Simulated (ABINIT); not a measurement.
# RbH (Fm-3m): G0W0 in ABINIT against the plane-wave cutoff, part 2 of 2

Aim: move the plane-wave cutoff of a G0W0 run on RbH (Fm-3m) over a wide range.

ABINIT 10.8.3; LDA and many-body steps on it, plane waves. Known limits of the many-body steps: not at the basis limit; no spin-orbit coupling.

So far. Step 5 (Empty states on the mesh, 4×4×4 mesh, 40 bands): On this mesh the gap is 2.536 eV. Step 6 (Screening, 4×4×4 mesh, 36 bands, screening to 106.1 eV): Local fields lower ε∞ by 13 %.

The database entry behind the starting cell differs from later determinations by our own check (0.1 to 0.3 % short, probably kX units), so it need not match the best structure at ambient conditions.

## 8. Screening, 4×4×4 mesh, 36 bands, screening to 106.1 eV

This step: RPA screening on LDA, plane waves, norm-conserving pseudopotentials.

run.abi

```
acell 3*1.0 Angstrom
rprim 
  0.000000000000 3.018500000000 3.018500000000
  3.018500000000 0.000000000000 3.018500000000
  3.018500000000 3.018500000000 0.000000000000
ntypat 2
znucl 37 1
natom 2
typat 1 2
xred 
  0.000000000000 0.000000000000 0.000000000000
  0.500000000000 0.500000000000 0.500000000000
pp_dirpath "pseudos"
pseudos "Rb.upf, H.upf"
ecut 25
ngkpt 4 4 4
nshiftk 1
shiftk 0 0 0
kptopt 1
chksymbreak 0
istwfk *1
occopt 1
irdwfk 1
optdriver 3
nband 36
ecuteps 3.9
inclvkb 2
awtr 1
symchi 1
indata_prefix "in"
outdata_prefix "out"
tmpdata_prefix "tmp"
```

The run is started by

```bash
$ OMP_NUM_THREADS=1 mpirun -n 4 abinit run.abi > log
```

Numbers of over 12 decimals in the logs are rounded to 6 here.

What it wrote:

```text
.Version 10.8.3 of ABINIT. v10.8.2 released Aug 2026.

 Symmetries : space group Fm -3 m (#225); Bravais cF (face-center cubic)
[... echo of the input left out ...]
== DATASET  1 ==================================================================
-   mpi_nproc: 4, omp_nthreads: 1 (-1 if OMP is not activated)

--- !DatasetInfo
iteration_state: {dtset: 1, }
dimensions: {natom: 2, nkpt: 8, mband: 36, nsppol: 1, nspinor: 1, nspden: 1, mpw: 2252, }
cutoff_energies: {ecut:  25.0, pawecutdg:  -1.0, }
electrons: {nelect:   1.00000000E+01, charge:   0.00000000E+00, occopt:   1.00000000E+00, tsmear:   1.00000000E-02, }

 SCREENING: Calculation of the susceptibility and dielectric matrices

 Based on a program developped by R.W. Godby, V. Olevano, G. Onida, and L. Reining.
 Incorporated in ABINIT by V. Olevano, G.-M. Rignanese, and M. Torrent.
.Using double precision arithmetic ; gwpc =  8

[... cell and pseudopotentials left out ...]
--------------------------------------------------------------------------------

 ==== K-mesh for the wavefunctions ====
 Number of points in the irreducible wedge :     8
[... list of points left out ...]
 Together with 48 symmetry operations and time-reversal symmetry
 yields    64 points in the full Brillouin Zone.

 ==== Q-mesh for the screening function ====
 Number of points in the irreducible wedge :     8
[... list of points left out ...]
 Together with 48 symmetry operations and time-reversal symmetry
 yields    64 points in the full Brillouin Zone.

 setmesh: FFT mesh size selected  =    25x   25x   25
          total number of points  =        15625

 vcoul_init : cutoff-mode = AUXILIARY_FUNCTION
 q-points for optical limit:   1
     1)      0.000010    0.000020    0.000030

- screening: taking advantage of time-reversal symmetry
- Maximum band index for partially occupied states nbvw = 5
- Remaining bands to be divided among processors   nbcw = 31
- Number of bands treated by each node ~7

 Number of electrons calculated from density =   10.0000; Expected =   10.0000
 average of density, n =  0.026940
 r_s =    2.0694
 omega_plasma =   15.8327 [eV]

 calculating chi0 at frequencies [eV] :
  1    0.000000E+00    0.000000E+00
  2    0.000000E+00    1.583272E+01

--------------------------------------------------------------------------------
  q-point number  1        q = ( 0.000000, 0.000000, 0.000000) [r.l.u.]
--------------------------------------------------------------------------------
[... chi0 elements left out ...]
 For q-point:  0.000010 0.000020 0.000030
  dielectric constant =   2.8993
  dielectric constant without local fields =   3.3177

  Average fulfillment of the sum rule on Im[epsilon] for q-point    1 :     63.65  [%]
[... wings left out ...]
  q-point number  2        q = ( 0.250000, 0.000000, 0.000000) [r.l.u.]
--------------------------------------------------------------------------------
[... chi0 elements left out ...]
  Average fulfillment of the sum rule on Im[epsilon] for q-point    2 :     84.76  [%]

 [... 6 further q-points ...]
```

Wall time 3.3 s (4 MPI ranks of Arm Neoverse V2, shared host); peak memory 0.41 GiB.

This step gave:

| Quantity | Value |
| --- | --- |
| ε∞ with local fields, on this mesh, along the program's q direction | 2.899 |
| the same without local fields | 3.318 |
| plasma frequency | 15.83 eV |
| plane waves in the screening matrix | 137 |

## 9. 25 Ha

The self-energy is evaluated for the states that the input lists, and the levels follow from it, in one-shot runs by the linearised quasiparticle equation.

This step: G0W0 on LDA, plane waves, norm-conserving pseudopotentials.

run.abi: that of step 8 with these lines changed.

```diff
@@ -23,8 +23,17 @@
 irdwfk 1
-optdriver 3
+optdriver 4
 nband 36
+gwcalctyp 0
+ecutsigx 25
+symsigma 1
+nkptgw 2
+kptgw 
+  0.5000000000 0.0000000000 0.0000000000
+  0.0000000000 0.0000000000 0.0000000000
+bdgw 
+  3 8
+  2 9
 ecuteps 3.9
-inclvkb 2
-awtr 1
-symchi 1
+irdscr 1
+ppmodel 1
 indata_prefix "in"
```

What it wrote:

```text
.Version 10.8.3 of ABINIT. v10.8.2 released Aug 2026.

 Symmetries : space group Fm -3 m (#225); Bravais cF (face-center cubic)
[... echo of the input left out ...]
== DATASET  1 ==================================================================
-   mpi_nproc: 4, omp_nthreads: 1 (-1 if OMP is not activated)

--- !DatasetInfo
iteration_state: {dtset: 1, }
dimensions: {natom: 2, nkpt: 8, mband: 36, nsppol: 1, nspinor: 1, nspden: 1, mpw: 2252, }
cutoff_energies: {ecut:  25.0, pawecutdg:  -1.0, }
electrons: {nelect:   1.00000000E+01, charge:   0.00000000E+00, occopt:   1.00000000E+00, tsmear:   1.00000000E-02, }

 SIGMA: Calculation of the GW corrections

 Based on a program developped by R.W. Godby, V. Olevano, G. Onida, and L. Reining.
 Incorporated in ABINIT by V. Olevano, G.-M. Rignanese, and M. Torrent.
.Using double precision arithmetic ; gwpc =  8

[... cell and pseudopotentials left out ...]
--------------------------------------------------------------------------------

 ==== K-mesh for the wavefunctions ====
 Number of points in the irreducible wedge :     8
[... list of points left out ...]
 Together with 48 symmetry operations and time-reversal symmetry
 yields    64 points in the full Brillouin Zone.

 ==== Q-mesh for screening function ====
 Number of points in the irreducible wedge :     8
[... list of points left out ...]
 Together with 48 symmetry operations and time-reversal symmetry
 yields    64 points in the full Brillouin Zone.

 vcoul_init : cutoff-mode = AUXILIARY_FUNCTION
 q-points for optical limit:   1
     1)      0.000010    0.000020    0.000030
 setmesh: FFT mesh size selected  =    40x   40x   40
          total number of points  =        64000

 Number of electrons calculated from density =   10.0000; Expected =   10.0000
[...]
number of omega for Sigma on real axis              0
 max omega for Sigma on real axis  [eV]           0.00
 zcut for avoiding poles [eV]                     0.10

 EPSILON^-1 parameters (SCR file):
 dimension of the eps^-1 matrix on file            137
 dimension of the eps^-1 matrix used               137
 number of plane-waves for wavefunctions          2229
 number of bands                                    36
 number of q-points in IBZ                           8
 number of frequencies                               2
 number of real frequencies                          1
 number of imag frequencies                          1

 matrix elements of self-energy operator (all in [eV])

 Perturbative Calculation

--- !SelfEnergy_ee
iteration_state: {dtset: 1, }
kpoint     : [   0.500,    0.000,    0.000, ]
spin       : 1
KS_gap     :    2.535
QP_gap     :    4.943
Delta_QP_KS:    2.408
data: !SigmaeeData |
     Band     E0 <VxcDFT>   SigX SigC(E0)      Z dSigC/dE  Sig(E)    E-E0       E
        3 -10.629 -15.147 -20.890   3.177   0.779  -0.283 -17.147  -1.999 -12.628
        4 -10.629 -15.147 -20.890   3.177   0.779  -0.283 -17.147  -1.999 -12.628
        5  -0.550 -10.048 -13.441   1.734   0.783  -0.278 -11.346  -1.298  -1.848
[...]
--- !SelfEnergy_ee
iteration_state: {dtset: 1, }
kpoint     : [   0.000,    0.000,    0.000, ]
spin       : 1
KS_gap     :    8.545
QP_gap     :   11.054
Delta_QP_KS:    2.509
data: !SigmaeeData |
     Band     E0 <VxcDFT>   SigX SigC(E0)      Z dSigC/dE  Sig(E)    E-E0       E
[...]
8   6.044  -8.470  -3.307  -3.064   0.823  -0.215  -6.743   1.728   7.771
        9   6.044  -8.470  -3.307  -3.064   0.823  -0.215  -6.743   1.728   7.771

== END DATASET(S) ==============================================================
================================================================================

 -outvars: echo values of variables after computation  --------
           etotal      0.0000000000E+00
            nband          36
             nkpt           8
          spgroup         225
 [... the other variables as echoed above ...]

 Calculation completed.
```

The job ended after 3.3 s (4 MPI ranks; peak memory 0.47 GiB).

Numbers from this step:

| Item | Value |
| --- | --- |
| G0W0 gap on the points computed | 4.943 eV |
| starting gap on the mesh | 2.535 eV |
| k of the valence top | 0.5, 0, 0 |
| k of the conduction bottom | 0.5, 0, 0 |
| Z at the valence top | 0.783 |
| Z at the conduction bottom | 0.837 |
| least direct G0W0 gap on the computed points | 4.943 eV |

The gap on the mesh goes from 2.53 eV to 4.94 eV, a correction of +2.41 eV.

## 10. Screening, 4×4×4 mesh, 36 bands, screening to 106.1 eV

This step: RPA screening on LDA, plane waves, norm-conserving pseudopotentials.

run.abi: that of step 9 with these lines changed.

```diff
@@ -14,3 +14,3 @@
 pseudos "Rb.upf, H.upf"
-ecut 25
+ecut 31
 ngkpt 4 4 4
@@ -23,17 +23,8 @@
 irdwfk 1
-optdriver 4
+optdriver 3
 nband 36
-gwcalctyp 0
-ecutsigx 25
-symsigma 1
-nkptgw 2
-kptgw 
-  0.5000000000 0.0000000000 0.0000000000
-  0.0000000000 0.0000000000 0.0000000000
-bdgw 
-  3 8
-  2 9
 ecuteps 3.9
-irdscr 1
-ppmodel 1
+inclvkb 2
+awtr 1
+symchi 1
 indata_prefix "in"
```

What it wrote:

```text
.Version 10.8.3 of ABINIT. v10.8.2 released Aug 2026.

 Symmetries : space group Fm -3 m (#225); Bravais cF (face-center cubic)
[... echo of the input left out ...]
== DATASET  1 ==================================================================
-   mpi_nproc: 4, omp_nthreads: 1 (-1 if OMP is not activated)

--- !DatasetInfo
iteration_state: {dtset: 1, }
dimensions: {natom: 2, nkpt: 8, mband: 36, nsppol: 1, nspinor: 1, nspden: 1, mpw: 3119, }
cutoff_energies: {ecut:  31.0, pawecutdg:  -1.0, }
[...]
--------------------------------------------------------------------------------
[... chi0 elements left out ...]
 For q-point:  0.000010 0.000020 0.000030
  dielectric constant =   2.8983
  dielectric constant without local fields =   3.3165

  Average fulfillment of the sum rule on Im[epsilon] for q-point    1 :     63.65  [%]
[... wings left out ...]
  q-point number  2        q = ( 0.250000, 0.000000, 0.000000) [r.l.u.]
--------------------------------------------------------------------------------
[... chi0 elements left out ...]
  Average fulfillment of the sum rule on Im[epsilon] for q-point    2 :     84.75  [%]

 [... 6 further q-points ...]
```

Wall time 4 s (4 MPI ranks); peak memory 0.47 GiB; 16 s of CPU time.

Numbers from this step:

```
ε∞ with local fields, on this mesh, along the program's q direction : 2.898
the same without local fields                                       : 3.317
plasma frequency                                                    : 15.83 eV
plane waves in the screening matrix                                 : 137
```

## 11. 31 Ha

This step: G0W0 on LDA, plane waves, norm-conserving pseudopotentials.

run.abi: that of step 10 with these lines changed.

```diff
@@ -23,8 +23,17 @@
 irdwfk 1
-optdriver 3
+optdriver 4
 nband 36
+gwcalctyp 0
+ecutsigx 31
+symsigma 1
+nkptgw 2
+kptgw 
+  0.5000000000 0.0000000000 0.0000000000
+  0.0000000000 0.0000000000 0.0000000000
+bdgw 
+  3 8
+  2 9
 ecuteps 3.9
-inclvkb 2
-awtr 1
-symchi 1
+irdscr 1
+ppmodel 1
 indata_prefix "in"
```

What it wrote:

```text
.Version 10.8.3 of ABINIT. v10.8.2 released Aug 2026.

 Symmetries : space group Fm -3 m (#225); Bravais cF (face-center cubic)
[... echo of the input left out ...]
== DATASET  1 ==================================================================
-   mpi_nproc: 4, omp_nthreads: 1 (-1 if OMP is not activated)

--- !DatasetInfo
iteration_state: {dtset: 1, }
dimensions: {natom: 2, nkpt: 8, mband: 36, nsppol: 1, nspinor: 1, nspden: 1, mpw: 3119, }
cutoff_energies: {ecut:  31.0, pawecutdg:  -1.0, }
[...]
Band     E0 <VxcDFT>   SigX SigC(E0)      Z dSigC/dE  Sig(E)    E-E0       E
[...]
8   6.044  -8.470  -3.307  -3.064   0.823  -0.215  -6.742   1.728   7.771
        9   6.044  -8.470  -3.307  -3.064   0.823  -0.215  -6.742   1.728   7.771

== END DATASET(S) ==============================================================
================================================================================

 -outvars: echo values of variables after computation  --------
           etotal      0.0000000000E+00
            nband          36
             nkpt           8
          spgroup         225
 [... the other variables as echoed above ...]

 Calculation completed.
```

The job ended after 3.4 s (4 MPI ranks; peak memory 0.5 GiB).

This step gave:

```yaml
g0w0_gap_on_the_points_computed: 4.944 eV
starting_gap_on_the_mesh: 2.536 eV
k_of_the_valence_top: 0.5, 0, 0
k_of_the_conduction_bottom: 0.5, 0, 0
least_direct_g0w0_gap_on_the_computed_points: 4.944 eV
```

Against the run before, the gap moves by +0.001 eV.

## 12. Screening, 4×4×4 mesh, 36 bands, screening to 106.1 eV

This step: RPA screening on LDA, plane waves, norm-conserving pseudopotentials.

run.abi: that of step 11 with these lines changed.

```diff
@@ -14,3 +14,3 @@
 pseudos "Rb.upf, H.upf"
-ecut 31
+ecut 39
 ngkpt 4 4 4
@@ -23,17 +23,8 @@
 irdwfk 1
-optdriver 4
+optdriver 3
 nband 36
-gwcalctyp 0
-ecutsigx 31
-symsigma 1
-nkptgw 2
-kptgw 
-  0.5000000000 0.0000000000 0.0000000000
-  0.0000000000 0.0000000000 0.0000000000
-bdgw 
-  3 8
-  2 9
 ecuteps 3.9
-irdscr 1
-ppmodel 1
+inclvkb 2
+awtr 1
+symchi 1
 indata_prefix "in"
```

What it wrote:

```text
.Version 10.8.3 of ABINIT. v10.8.2 released Aug 2026.

 Symmetries : space group Fm -3 m (#225); Bravais cF (face-center cubic)
[... echo of the input left out ...]
== DATASET  1 ==================================================================
-   mpi_nproc: 4, omp_nthreads: 1 (-1 if OMP is not activated)

--- !DatasetInfo
iteration_state: {dtset: 1, }
dimensions: {natom: 2, nkpt: 8, mband: 36, nsppol: 1, nspinor: 1, nspden: 1, mpw: 4338, }
cutoff_energies: {ecut:  39.0, pawecutdg:  -1.0, }
[...]
--------------------------------------------------------------------------------
[... chi0 elements left out ...]
 For q-point:  0.000010 0.000020 0.000030
  dielectric constant =   2.8980
  dielectric constant without local fields =   3.3162

  Average fulfillment of the sum rule on Im[epsilon] for q-point    1 :     63.64  [%]
[... wings left out ...]
  q-point number  2        q = ( 0.250000, 0.000000, 0.000000) [r.l.u.]
--------------------------------------------------------------------------------
[... chi0 elements left out ...]
  Average fulfillment of the sum rule on Im[epsilon] for q-point    2 :     84.76  [%]

 [... 6 further q-points ...]
```

The job ended after 4.8 s (4 MPI ranks; peak memory 0.57 GiB).

This step gave:

```
ε∞ with local fields, on this mesh, along the program's q direction : 2.898
the same without local fields                                       : 3.316
plasma frequency                                                    : 15.83 eV
plane waves in the screening matrix                                 : 137
```

## 13. 39 Ha

This step: G0W0 on LDA, plane waves, norm-conserving pseudopotentials.

run.abi: that of step 12 with these lines changed.

```diff
@@ -23,8 +23,17 @@
 irdwfk 1
-optdriver 3
+optdriver 4
 nband 36
+gwcalctyp 0
+ecutsigx 39
+symsigma 1
+nkptgw 2
+kptgw 
+  0.5000000000 0.0000000000 0.0000000000
+  0.0000000000 0.0000000000 0.0000000000
+bdgw 
+  3 8
+  2 9
 ecuteps 3.9
-inclvkb 2
-awtr 1
-symchi 1
+irdscr 1
+ppmodel 1
 indata_prefix "in"
```

What it wrote:

```text
.Version 10.8.3 of ABINIT. v10.8.2 released Aug 2026.

 Symmetries : space group Fm -3 m (#225); Bravais cF (face-center cubic)
[... echo of the input left out ...]
== DATASET  1 ==================================================================
-   mpi_nproc: 4, omp_nthreads: 1 (-1 if OMP is not activated)

--- !DatasetInfo
iteration_state: {dtset: 1, }
dimensions: {natom: 2, nkpt: 8, mband: 36, nsppol: 1, nspinor: 1, nspden: 1, mpw: 4338, }
cutoff_energies: {ecut:  39.0, pawecutdg:  -1.0, }
[...]
Band     E0 <VxcDFT>   SigX SigC(E0)      Z dSigC/dE  Sig(E)    E-E0       E
[...]
8   6.043  -8.470  -3.307  -3.064   0.823  -0.215  -6.742   1.728   7.771
        9   6.043  -8.470  -3.307  -3.064   0.823  -0.215  -6.742   1.728   7.771

== END DATASET(S) ==============================================================
================================================================================

 -outvars: echo values of variables after computation  --------
           etotal      0.0000000000E+00
            nband          36
             nkpt           8
          spgroup         225
 [... the other variables as echoed above ...]

 Calculation completed.
```

Elapsed: 3.7 s, on 4 MPI ranks; peak memory 0.74 GiB.

Numbers from this step:

```yaml
g0w0_gap_on_the_points_computed: 4.945 eV
starting_gap_on_the_mesh: 2.536 eV
k_of_the_valence_top: 0.5, 0, 0
k_of_the_conduction_bottom: 0.5, 0, 0
least_direct_g0w0_gap_on_the_computed_points: 4.945 eV
```

Against the run before, the gap moves by +0.001 eV.

## 14. Side by side

Times are wall times on 4 MPI ranks of Arm Neoverse V2, shared host, good to a factor of about two. A run's time includes the screening step that it read.

```csv
run,mesh,bands,screening cutoff (eV),DFT gap (eV),gap on the mesh (eV),direct (eV),ε∞ used,time
19 Ha,4×4×4,36,106.1,2.530,4.937,4.937,2.90,6.2 s
25 Ha,4×4×4,36,106.1,2.535,4.943,4.943,2.90,6.6 s
31 Ha,4×4×4,36,106.1,2.536,4.944,4.944,2.90,7.3 s
39 Ha,4×4×4,36,106.1,2.536,4.945,4.945,2.90,8.5 s
```

## 15. Results

```
19 Ha        : 4.937 eV
25 Ha        : 4.943 eV
31 Ha        : 4.944 eV
39 Ha        : 4.945 eV
known limits : not at the basis limit; no spin-orbit coupling
```

**Reading.** The setting moved: plane-wave cutoff. From 19 Ha to 39 Ha the gap moves by +0.01 eV. It holds to 0.03 eV from 19 Ha on. Bands and screening cutoff are coupled, so a series along one setting does not show full convergence. Bands and cutoff are finite, so the gap is not at the basis limit. The miss can reach some tenths of an eV and take either sign; the mesh is an error of its own. In the G0W0 runs levels were corrected at 2 k points alone, so a gap called «on the mesh» is the least over those, and an edge elsewhere would be missed. The many-body steps are scalar-relativistic: spin-orbit coupling is not in them.

[Paths, hosts, dates, memory and timing lines, banners, echoed tables and standing remarks are left out of the program output.]

[Logs are printed without paths, hosts, clocks, repeated set-up lines and the standing remarks that a program may print on its own settings, such as how far it seeks lower states.]

[Runs of the session that timed out or met a known fault of the program may be left out.]

[Hosts, paths, dates, database ids (printed as entryN), source tags and the programs' standing remarks are cut or masked in the printed files.]

[G0W0 gaps are taken among the corrected bands and points alone; a level outside them can change the order at an edge.]

[Where the unnamed code stands beside ABINIT at settings called matched, ABINIT's density can come from a denser mesh and the files from another edition; pairs whose starting gaps differed by over 0.03 eV were left out, so agreement reads better than it is.]
